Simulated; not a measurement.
**Charge state 0 of Cu_i (void) in GaN (F-43m)**

Wanted: the geometry of Cu_i (void) at charge 0 in GaN (F-43m), and the states that it brings. We take a cell of 54 host atoms with 1 Cu put in.

Main program and level: unnamed code; plane-wave PAW DFT, r2SCAN; relaxation and single points of a defect supercell.

**1. Set-up**

The cell holds 55 atoms: 27 Ga, 27 N and 1 Cu. Cell: a = 9.542 Å, b = 9.542 Å, c = 9.542 Å, α = 60.0°, β = 60.0°, γ = 60.0°. It derives from GaN (space group F-43m). Nearest the centre at fractional (0.250, 0.250, 0.917): Cu55 at 0.00 Å, Ga25 at 1.95 Å, Ga7 at 1.95 Å, Ga19 at 1.95 Å, Ga29 at 1.95 Å, N20 at 2.25 Å, N8 at 2.25 Å, N2 at 2.25 Å.

Coordinates:

```xyz
55
Lattice="0.0000 6.7473 6.7473 6.7473 0.0000 6.7473 6.7473 6.7473 0.0000" Properties=species:S:1:pos:R:3 pbc="T T T"
Ga    0.0000    0.0000    0.0000
N     1.1245    1.1245    1.1245
Ga    2.2491    2.2491    0.0000
N     3.3736    3.3736    1.1245
Ga    4.4982    4.4982    0.0000
N     5.6227    5.6227    1.1245
Ga    2.2491    0.0000    2.2491
N     3.3736    1.1245    3.3736
Ga    4.4982    2.2491    2.2491
N     5.6227    3.3736    3.3736
Ga    6.7473    4.4982    2.2491
N     7.8718    5.6227    3.3736
Ga    4.4982    0.0000    4.4982
N     5.6227    1.1245    5.6227
Ga    6.7473    2.2491    4.4982
N     7.8718    3.3736    5.6227
Ga    8.9964    4.4982    4.4982
N    10.1209    5.6227    5.6227
Ga    0.0000    2.2491    2.2491
N     1.1245    3.3736    3.3736
Ga    2.2491    4.4982    2.2491
N     3.3736    5.6227    3.3736
Ga    4.4982    6.7473    2.2491
N     5.6227    7.8718    3.3736
Ga    2.2491    2.2491    4.4982
N     3.3736    3.3736    5.6227
Ga    4.4982    4.4982    4.4982
N     5.6227    5.6227    5.6227
Ga    6.7473    6.7473    4.4982
N     7.8718    7.8718    5.6227
Ga    4.4982    2.2491    6.7473
N     5.6227    3.3736    7.8718
Ga    6.7473    4.4982    6.7473
N     7.8718    5.6227    7.8718
Ga    8.9964    6.7473    6.7473
N    10.1209    7.8718    7.8718
Ga    0.0000    4.4982    4.4982
N     1.1245    5.6227    5.6227
Ga    2.2491    6.7473    4.4982
N     3.3736    7.8718    5.6227
Ga    4.4982    8.9964    4.4982
N     5.6227   10.1209    5.6227
Ga    2.2491    4.4982    6.7473
N     3.3736    5.6227    7.8718
Ga    4.4982    6.7473    6.7473
N     5.6227    7.8718    7.8718
Ga    6.7473    8.9964    6.7473
N     7.8718   10.1209    7.8718
Ga    4.4982    4.4982    8.9964
N     5.6227    5.6227   10.1209
Ga    6.7473    6.7473    8.9964
N     7.8718    7.8718   10.1209
Ga    8.9964    8.9964    8.9964
N    10.1209   10.1209   10.1209
Cu    7.8718    7.8718    3.3736
```

Screening for the image-charge correction: ε∞ = 6.00, ε0 = 10.56, computed on the host (DFPT, PBEsol, on the r2SCAN cell), and a cell off the functional's own equilibrium shifts the ionic part.

The cell's shortest repeat is 9.5 Å.

The total moment is held at 1 μB.

**2. Relaxing the atoms, r2SCAN**

Each atom starts 0.05 Å or so off its site in a random direction: a symmetric start keeps its symmetry, and would miss off-centre moves and Jahn–Teller distortions. Forces are taken on a 2×2×2 shifted mesh. The electron count is odd, so at least one spin is unpaired; this run locks the moment at 1 μB.

The input, q0_M1.relax/input.yaml:

```yaml
crystal:
  lattice:
    - [0.0, 6.74729083, 6.74729083]
    - [6.74729083, 0.0, 6.74729083]
    - [6.74729083, 6.74729083, 0.0]
  atoms:
    - { symbol: Ga, position: [0.0, 0.0, 0.0] }
    - { symbol: "N", position: [0.08333333, 0.08333333, 0.08333333] }
    - { symbol: Ga, position: [0.0, 0.0, 0.33333333] }
    - { symbol: "N", position: [0.08333333, 0.08333333, 0.41666667] }
    - { symbol: Ga, position: [0.0, 0.0, 0.66666667] }
    - { symbol: "N", position: [0.08333333, 0.08333333, 0.75] }
    - { symbol: Ga, position: [0.0, 0.33333333, 0.0] }
    - { symbol: "N", position: [0.08333333, 0.41666667, 0.08333333] }
    - { symbol: Ga, position: [0.0, 0.33333333, 0.33333333] }
    - { symbol: "N", position: [0.08333333, 0.41666667, 0.41666667] }
    - { symbol: Ga, position: [0.0, 0.33333333, 0.66666667] }
    - { symbol: "N", position: [0.08333333, 0.41666667, 0.75] }
    - { symbol: Ga, position: [0.0, 0.66666667, 0.0] }
    - { symbol: "N", position: [0.08333333, 0.75, 0.08333333] }
    - { symbol: Ga, position: [0.0, 0.66666667, 0.33333333] }
    - { symbol: "N", position: [0.08333333, 0.75, 0.41666667] }
    - { symbol: Ga, position: [0.0, 0.66666667, 0.66666667] }
    - { symbol: "N", position: [0.08333333, 0.75, 0.75] }
    - { symbol: Ga, position: [0.33333333, 0.0, 0.0] }
    - { symbol: "N", position: [0.41666667, 0.08333333, 0.08333333] }
    - { symbol: Ga, position: [0.33333333, 0.0, 0.33333333] }
    - { symbol: "N", position: [0.41666667, 0.08333333, 0.41666667] }
    - { symbol: Ga, position: [0.33333333, 0.0, 0.66666667] }
    - { symbol: "N", position: [0.41666667, 0.08333333, 0.75] }
    - { symbol: Ga, position: [0.33333333, 0.33333333, 0.0] }
    - { symbol: "N", position: [0.41666667, 0.41666667, 0.08333333] }
    - { symbol: Ga, position: [0.33333333, 0.33333333, 0.33333333] }
    - { symbol: "N", position: [0.41666667, 0.41666667, 0.41666667] }
    - { symbol: Ga, position: [0.33333333, 0.33333333, 0.66666667] }
    - { symbol: "N", position: [0.41666667, 0.41666667, 0.75] }
    - { symbol: Ga, position: [0.33333333, 0.66666667, 0.0] }
    - { symbol: "N", position: [0.41666667, 0.75, 0.08333333] }
    - { symbol: Ga, position: [0.33333333, 0.66666667, 0.33333333] }
    - { symbol: "N", position: [0.41666667, 0.75, 0.41666667] }
    - { symbol: Ga, position: [0.33333333, 0.66666667, 0.66666667] }
    - { symbol: "N", position: [0.41666667, 0.75, 0.75] }
    - { symbol: Ga, position: [0.66666667, 0.0, 0.0] }
    - { symbol: "N", position: [0.75, 0.08333333, 0.08333333] }
    - { symbol: Ga, position: [0.66666667, 0.0, 0.33333333] }
    - { symbol: "N", position: [0.75, 0.08333333, 0.41666667] }
    - { symbol: Ga, position: [0.66666667, 0.0, 0.66666667] }
    - { symbol: "N", position: [0.75, 0.08333333, 0.75] }
    - { symbol: Ga, position: [0.66666667, 0.33333333, 0.0] }
    - { symbol: "N", position: [0.75, 0.41666667, 0.08333333] }
    - { symbol: Ga, position: [0.66666667, 0.33333333, 0.33333333] }
    - { symbol: "N", position: [0.75, 0.41666667, 0.41666667] }
    - { symbol: Ga, position: [0.66666667, 0.33333333, 0.66666667] }
    - { symbol: "N", position: [0.75, 0.41666667, 0.75] }
    - { symbol: Ga, position: [0.66666667, 0.66666667, 0.0] }
    - { symbol: "N", position: [0.75, 0.75, 0.08333333] }
    - { symbol: Ga, position: [0.66666667, 0.66666667, 0.33333333] }
    - { symbol: "N", position: [0.75, 0.75, 0.41666667] }
    - { symbol: Ga, position: [0.66666667, 0.66666667, 0.66666667] }
    - { symbol: "N", position: [0.75, 0.75, 0.75] }
    - { symbol: Cu, position: [0.25, 0.25, 0.916667] }
  host:
    repeats: [3, 3, 3]
    atoms:
      - { symbol: Ga, position: [0.0, 0.0, 0.0] }
      - { symbol: "N", position: [0.25, 0.25, 0.25] }
basis:
  ecutwfc: 500
  xc_grid: 2
hamiltonian:
  xc: r2scan
  pseudopotentials: { kind: paw, paw: { folder: soft_1 } }
kpoints:
  mp_grid: { grid: [2, 2, 2], shift: [0.5, 0.5, 0.5] }
magnetization:
  spin_polarized: true
  initial_magnetization: 1
  spin_locking: { lock_magnetization: hard }
scf:
  occupations: { method: fixed }
  max_iter: 80
output:
  forces: true
  charged_corrections:
    epsilon: 6.0
    static_epsilon: 10.56
    defect_position: [0.25, 0.25, 0.916667]
relax:
  f_tol: 0.02
  max_steps: 80
  random_displacement: { amplitude: 0.05, seed: 9885 }
checkpoint:
  write: "../q0_M1.relax.run"
  compress: false
  write_wavefunctions: true
  write_every: 100000
```

Launch:

```
> dft run input.yaml --threads 4 --pin off --max-ram 15073MiB --backend cpu --events-out ev --progress --plain --runs-dir out
```

Numbers of over 12 decimals in the logs are rounded to 6 here.

What it wrote:

```text
[... repeated set-up lines and file paths are left out, and long positions are rounded to six places ...]
Warning: This run holds its total moment fixed (magnetization.spin_locking.lock_magnetization: hard) and mixes its density by anderson or broyden (scf.mixing.algorithm, typed or taken by auto). [...]
Engine: dft, aarch64-unknown-linux-gnu
Pseudopotentials: kind: paw
Pseudopotential: Ga, paw, valence charge 13, recommended cutoff 500 eV (meta_gga), soft_1/Ga.paw
Pseudopotential: N, paw, valence charge 5, recommended cutoff 500 eV (meta_gga), soft_1/N.paw
Pseudopotential: Cu, paw, valence charge 19, recommended cutoff 500 eV (meta_gga), soft_1/Cu.paw
Functional definition: r2SCAN
  parameter k0 = 0.174
  parameter k1 = 0.065
  parameter a1 = 4.9479
  exchange = r2scan_x(k0 = k0, k1 = k1, a1 = a1)
  correlation = r2scan_c
Crystal: 55 atoms, lattice volume = 614.353 Å³
Basis set: ecut = 500 eV, 15593 PW (Γ), exchange–correlation on 144×144×144 points (8 copies of the dense FFT grid, shifted against one another)
Bands: 308, of which v1, the nominal top of the filled ones, is band 253 counted from 1 (252 counted from 0)
Symmetry: 1 space group operations
k-points: 4 of 8 (time reversal used)
Non-local potential: Ga, projectors of the file, l = 0: 2, l = 1: 2, l = 2: 3, l = 3: 1
Non-local potential: N, projectors of the file, l = 0: 2, l = 1: 2, l = 2: 1
Non-local potential: Cu, projectors of the file, l = 0: 3, l = 1: 2, l = 2: 3, l = 3: 1
PAW form: soft (Blöchl's): semilocal exchange-correlation on the pseudo side does not see the compensation charge
PAW frozen core: Ga, regenerated for the run's functional (the file was generated under x = pbe(κ = 0.804, μ = 0.219515), c = pbe(β = 0.066725))
PAW frozen core: N, regenerated for the run's functional (the file was generated under x = pbe(κ = 0.804, μ = 0.219515), c = pbe(β = 0.066725))
PAW frozen core: Cu, regenerated for the run's functional (the file was generated under x = pbe(κ = 0.804, μ = 0.219515), c = pbe(β = 0.066725))
PAW one-centre angular grid: Ga, 590 points (default); XC on 160 Gauss nodes
PAW one-centre angular grid: N, 302 points (default); XC on 160 Gauss nodes
PAW one-centre angular grid: Cu, 590 points (default); XC on 160 Gauss nodes
Initial density: superposition of atomic densities (chi_scale 0.1, normalization cell, long waves kept (reshape's long-wave potential 0.15 eV rms))
Starting moments: Σ|m| = 1 μB on 55 of 55 sites
Initial wavefunctions: pseudopotential atomic-orbital guess
Functional: x = r2scan, c = r2scan; τ floored in thin density (d = 2e-4 eV/Å³)
SCF iter   1: F=—  HF=-119394.078117 eV  |F-HF|=—  |Δ(HF+E_count)|=         —  Δρ=5.80e-2 (↑5.61e-2 ↓5.80e-2)  dr2=6.63e1  dr2_τ=1.93e0  dr2_m=3.77e-2  M=1.000 μB ∫|m|=1.021 μB  β_m=1.20  ethr=3.10e-3  ⟨swp⟩=5.0  Hψ=6577  notcnv=0  defer=418
preconditioner: auto → Resta (q_TF=auto, 2.641 Å⁻¹)  ε∞=4.5  [insulator: Δε(μ)=0.682 eV  Ē_g=17.776 eV  n_scr=180 (ndim 8)  ℏωp=33.4 eV  f_vac=0.000  ε∞_Penn≈4.5]
spin=Collinear: Resta preconditioning applied to the charge; magnetization (m = ρ↑ − ρ↓) channel mixes plain (no charge-response kernel on spin).
SCF iter   2: F=—  HF=-119383.305250 eV  |F-HF|=—  |Δ(HF+E_count)|=    1.08e1  Δρ=3.66e-2 (↑3.66e-2 ↓3.62e-2)  dr2=2.41e1  dr2_τ=9.29e-2  dr2_m=1.80e-3  M=1.000 μB ∫|m|=1.077 μB  β_m=1.20  ethr=3.10e-3  ⟨swp⟩=2.0  Hψ=4037  notcnv=0  defer=404  κ⁻¹=1.0e0(r=1)
SCF iter   3: F=—  HF=-119381.404894 eV  |F-HF|=—  |Δ(HF+E_count)|=    1.90e0  Δρ=1.68e-2 (↑1.63e-2 ↓1.68e-2)  dr2=3.80e0  dr2_τ=2.18e-2  dr2_m=2.50e-3  M=1.000 μB ∫|m|=1.086 μB  β_m=1.20  ethr=3.10e-3  ⟨swp⟩=2.2  Hψ=3904  notcnv=0  defer=407  κ⁻¹=7.8e-2(r=2)
SCF iter   4: F=—  HF=-119381.396734 eV  |F-HF|=—  |Δ(HF+E_count)|=   8.16e-3  Δρ=9.34e-3 (↑9.34e-3 ↓9.14e-3)  dr2=1.19e0  dr2_τ=1.14e-2  dr2_m=4.49e-4  M=1.000 μB ∫|m|=1.073 μB  β_m=1.20  ethr=7.52e-4  ⟨swp⟩=2.0  Hψ=2578  notcnv=0  defer=423  κ⁻¹=1.0e-2(r=3)
SCF iter   5: F=—  HF=-119381.328995 eV  |F-HF|=—  |Δ(HF+E_count)|=   6.77e-2  Δρ=2.39e-3 (↑2.39e-3 ↓2.08e-3)  dr2=6.51e-2  dr2_τ=4.21e-4  dr2_m=7.86e-4  M=1.000 μB ∫|m|=1.071 μB  β_m=1.20  ethr=2.36e-4  ⟨swp⟩=2.4  Hψ=3252  notcnv=0  defer=427  κ⁻¹=4.6e-4(r=4)
SCF iter   6: F=—  HF=-119381.353801 eV  |F-HF|=—  |Δ(HF+E_count)|=   2.48e-2  Δρ=1.80e-3 (↑1.72e-3 ↓1.80e-3)  dr2=3.72e-2  dr2_τ=2.06e-4  dr2_m=4.30e-5  M=1.000 μB ∫|m|=1.080 μB  β_m=1.20  ethr=1.29e-5  ⟨swp⟩=2.0  Hψ=2160  notcnv=0  defer=428  κ⁻¹=1.9e-4(r=5)
SCF iter   7: F=—  HF=-119381.381311 eV  |F-HF|=—  |Δ(HF+E_count)|=   2.75e-2  Δρ=4.29e-4 (↑4.29e-4 ↓3.95e-4)  dr2=2.55e-3  dr2_τ=1.77e-5  dr2_m=6.83e-5  M=1.000 μB ∫|m|=1.085 μB  β_m=1.20  ethr=7.37e-6  ⟨swp⟩=2.2  Hψ=4067  notcnv=0  defer=428  κ⁻¹=1.8e-5(r=6)
SCF iter   8: F=—  HF=-119381.381473 eV  |F-HF|=—  |Δ(HF+E_count)|=   1.62e-4  Δρ=2.44e-4 (↑2.31e-4 ↓2.44e-4)  dr2=9.52e-4  dr2_τ=3.82e-6  dr2_m=4.20e-6  M=1.000 μB ∫|m|=1.081 μB  β_m=1.20  ethr=5.05e-7  ⟨swp⟩=2.0  Hψ=3759  notcnv=0  defer=424  κ⁻¹=1.5e-5(r=7)
SCF iter   9: F=—  HF=-119381.381669 eV  |F-HF|=—  |Δ(HF+E_count)|=   1.96e-4  Δρ=8.21e-5 (↑8.21e-5 ↓8.21e-5)  dr2=8.03e-5  dr2_τ=1.04e-6  dr2_m=3.21e-6  M=1.000 μB ∫|m|=1.079 μB  β_m=1.20  ethr=1.89e-7  ⟨swp⟩=2.0  Hψ=4049  notcnv=0  defer=428  κ⁻¹=2.2e-6(r=8)
[...]
greatest PAW one-centre occupation: 1.002 electrons in one spin orbital (limit 2), on the Cu atom at site 54 (counted from 0), in its partial waves of l = 0
relax step   1: F+E_penalty+E_count = -119381.38188591 eV  Δ(F+E_penalty+E_count) = +0.000e0 eV  max|allowed force component| = 5.888e0 eV/Å  Δτ_max = 0.0000 Å  (12 SCF iters, dr2 threshold 1.00e-5 eV, accepted)
[...]
relax step   2: F+E_penalty+E_count = -119385.02366374 eV  Δ(F+E_penalty+E_count) = -3.642e0 eV  max|allowed force component| = 2.006e0 eV/Å  Δτ_max = 0.1586 Å  (8 SCF iters, dr2 threshold 1.00e-4 eV, accepted)
relax step   3: F+E_penalty+E_count = -119385.74981987 eV  Δ(F+E_penalty+E_count) = -7.262e-1 eV  max|allowed force component| = 9.874e-2 eV/Å  Δτ_max = 0.0868 Å  (8 SCF iters, dr2 threshold 1.00e-4 eV, accepted)
relax step   4: F+E_penalty+E_count = -119385.75318110 eV  Δ(F+E_penalty+E_count) = -3.361e-3 eV  max|allowed force component| = 2.053e-2 eV/Å  Δτ_max = 0.0113 Å  (8 SCF iters, dr2 threshold 6.09e-7 eV, accepted)
[...]
relax step   5: F+E_penalty+E_count = -119385.75327533 eV  Δ(F+E_penalty+E_count) = -9.423e-5 eV  max|allowed force component| = 5.260e-3 eV/Å  Δτ_max = 0.0239 Å  (9 SCF iters, accepted)
NSCF: frozen V_eff on 4 k-points
the band table was solved once a step of the walk had ended and its energy, with any forces and stress, was formed, with the checks that follow a solve (9488 applications of the Hamiltonian). They found nothing against the state; [...]
iter 1 solved again at ethr=3.68e-12 eV; its pass at ethr=3.10e-3 eV (dr2=1.86e-8 eV) is discarded
SCF iter   1: F=—  HF=-119385.753275 eV  |F-HF|=—  |Δ(HF+E_count)|=         —  Δρ=1.26e-6 (↑1.21e-6 ↓1.26e-6)  dr2=1.86e-8  dr2_τ=1.59e-10  dr2_m=6.51e-11  M=1.000 μB ∫|m|=1.088 μB  β_m=1.20  ethr=3.68e-12  ⟨swp⟩=2.2  Hψ=8846  notcnv=0
SCF iter   2: F=-119385.753275 eV  HF=-119385.753275 eV  |F-HF|=3.18e-8  |Δ(HF+E_count)|=   2.98e-8  Δρ=9.79e-7 (↑9.79e-7 ↓9.69e-7)  dr2=1.21e-8  dr2_τ=8.85e-11  dr2_m=2.40e-12  M=1.000 μB ∫|m|=1.088 μB  ethr=3.68e-12  ⟨swp⟩=2.0  Hψ=4516  notcnv=0
SCF 6 converged in 2 iterations: F = -119385.753275 eV  dr2 = 1.21e-8
NSCF: frozen V_eff on 4 k-points
the band table was solved once a step of the walk had ended and its energy, with any forces and stress, was formed, with the checks that follow a solve (7287 applications of the Hamiltonian). They found nothing against the state; [...]
SCF converged after 2 iterations
Stability not checked: this state was not tested for a lower state beside it, because the mixer in use, unlike msr1, does not test its closes by its own steps (another_mixer; see scf.mixing.algorithm and scf.lower_state_search)
Magnetization: 1.0000 μB (253.0000 up, 252.0000 down)
Absolute magnetization: 1.0484 μB (∫|ρ↑−ρ↓|, with the PAW one-centre terms)
Spin contamination: 0.0003 ħ² per cell (⟨S²⟩ above its minimum at these occupations)
Per-site moments (μB) at R_I (Å): [(0.00251127, 0.801940), (0.027896, 0.802391), (0.00228748, 0.801969), [... 52 left out ...]
Free energy (F): -119385.753275 eV
Harris-Foulkes:  -119385.753275 eV  (|F-HF|=3.18e-8)
Internal energy: -119385.753275 eV  (E = F + TS)
E sigma→0 (E₀):  -119385.753275 eV
Fermi energy:    13.022278 (↑ 13.487663, ↓ 10.386200) eV
--- Per-component energies (eV) ---
  E_band       = -725.533713
  E_kinetic    = 6773.551279
  E_local      = -44346.965892  (includes V_loc(G=0)·N_el)
  E_nonlocal   = -514.068676
  E_hartree    = 27018.238382
  E_xc         = -3198.545305
  E_vxc        = -3883.208759  (∫ρ·V_xc dr)
  E_paw        = -59655.877797  (= ΣΔE_a)
  E_vpaw       = -13004.008681  (= ΣTr[D̂ρ^β])
  E_aug_tail   = 0.000987  (compensation charges beyond the density's cutoff)
  E_vtau       = 212.689625  (kinetic-family band-sum trace: ∫τ·v_τ [+ j·A + Jᵃ·Aᵃ] dr)
  E_ewald      = -45443.354134
  E_core_change = -18.732121  (= ΣΔE_core)
  E_smearing   = -0.000000  (= −TS)
  E_closure    = 0.000000  (closes the sum)
  Σ components = -119385.753275   (vs F -119385.753275, Δ=0.00e0)
--- Forces (eV/Å), atoms counted from 1 ---
  atom   1  Ga     0.00128236     0.00224632    -0.00020859
  atom   2  N      0.00066311     0.00125329    -0.00039667
  [... 4 atoms left out ...]
  atom   7  Ga     0.00251696    -0.00102659    -0.00135459
  atom   8  N     -0.00228858     0.00088963    -0.00060821
  [... 3 atoms left out ...]
  atom  12  N      0.00040396     0.00148826     0.00034365
  [... 6 atoms left out ...]
  atom  19  Ga    -0.00095483     0.00004005    -0.00067251
  atom  20  N      0.00017333    -0.00046130     0.00019005
  [... 4 atoms left out ...]
  atom  25  Ga     0.00137744     0.00069436     0.00117552
  [... 3 atoms left out ...]
  atom  29  Ga    -0.00155275    -0.00154537     0.00269847
  atom  30  N     -0.00067035     0.00082560    -0.00174912
  [... 24 atoms left out ...]
  atom  55  Cu    -0.00152415    -0.00517342    -0.00081564
  max |Σ_I F_I| component: 5.05e-3 eV/Å
--- Band table (eV; the first three rows and the last of 8) ---
  k-point 0 ↑: bands = ["-104.9528", "-60.8797", "-60.8489", "-60.8405", [... 300 left out ...] "19.3363", "20.2251", "20.2301", "20.2387"]
  k-point 1 ↑: bands = ["-104.9528", "-60.8797", "-60.8489", "-60.8405", [... 300 left out ...] "19.4091", "19.6359", "19.8414", "19.9450"]
  [... further k-points left out ...]
--- Relaxed structure (5 steps of the walk, 5 accepted, 0 SCFs on fresh bases) ---
  F+E_penalty+E_count = -119385.75327533 eV   max|allowed force component| = 5.260e-3 eV/Å
  atoms:
    - { symbol: Ga, position: [-0.001256, 0.000463, -0.000804] }
    - { symbol: N, position: [0.080660, 0.082463, 0.084934] }
    [... 4 atoms left out ...]
    - { symbol: Ga, position: [-0.025835, 0.341986, 0.008077] }
    - { symbol: N, position: [0.081588, 0.419272, 0.085081] }
    [... 3 atoms left out ...]
    - { symbol: N, position: [0.080938, 0.419154, 0.747941] }
    [... 6 atoms left out ...]
    - { symbol: Ga, position: [0.340252, -0.023800, 0.007959] }
    - { symbol: N, position: [0.417605, 0.083331, 0.085069] }
    [... 4 atoms left out ...]
    - { symbol: Ga, position: [0.342602, 0.344175, 0.010350] }
    [... 3 atoms left out ...]
    - { symbol: Ga, position: [0.340911, 0.342508, 0.640249] }
    - { symbol: N, position: [0.417667, 0.419317, 0.748778] }
    [... 24 atoms left out ...]
    - { symbol: Cu, position: [0.251613, 0.253813, 0.916962] }
```

Run time: 15 min. Hardware: 4 threads of Arm Neoverse V1, shared host; peak memory 6.4 GiB.

The steps of the relaxation:

| step | energy less that of the first step (eV) | largest force component (eV/Å) |
| --- | --- | --- |
| 1 | 0.0000 | 5.8875 |
| 2 | -3.6418 | 2.0056 |
| 3 | -4.3679 | 0.0987 |
| 4 | -4.3713 | 0.0205 |
| 5 | -4.3714 | 0.0053 |

The atoms that moved most (Å, from the sites as typed, ahead of the random displacement, the mean shift of all atoms taken out):

```
atom      dx      dy      dz  length
Ga25   0.135   0.136   0.132   0.233
Ga29  -0.124  -0.123   0.109   0.206
 Ga7   0.105  -0.116  -0.120   0.197
Ga19  -0.115   0.104  -0.118   0.195
 N26   0.068   0.068   0.069   0.118
 N28  -0.054  -0.054   0.058   0.096
 N44   0.054  -0.051  -0.050   0.090
 N32  -0.050   0.053  -0.049   0.088
```

The largest force component ends at 0.0053 eV/Å, within the tolerance of 0.02 eV/Å. The energy fell by 4.37 eV, counted from the randomly displaced start.

Neighbours of Cu55 at the end:

```csv
atom,distance (Å)
Ga25,2.141
Ga29,2.157
Ga7,2.162
Ga19,2.163
N30,2.237
N8,2.251
N20,2.255
N12,2.292
N24,2.296
N2,2.310
```

(Part 1 of 2 ends here.)

[Logs are printed without paths, hosts, clocks, repeated set-up lines and the standing remarks that a program may print on its own settings, such as how far it seeks lower states.]

[Hosts, paths, dates, database ids (printed as entryN), source tags and the programs' standing remarks are cut or masked in the printed files.]

[A defect's name tells the site on which it was built; relaxed atoms can leave that site.]

[For some hosts the program warned that the k-mesh of the response run may be too coarse for force constants and the static dielectric constant; such warnings are not shown here.]
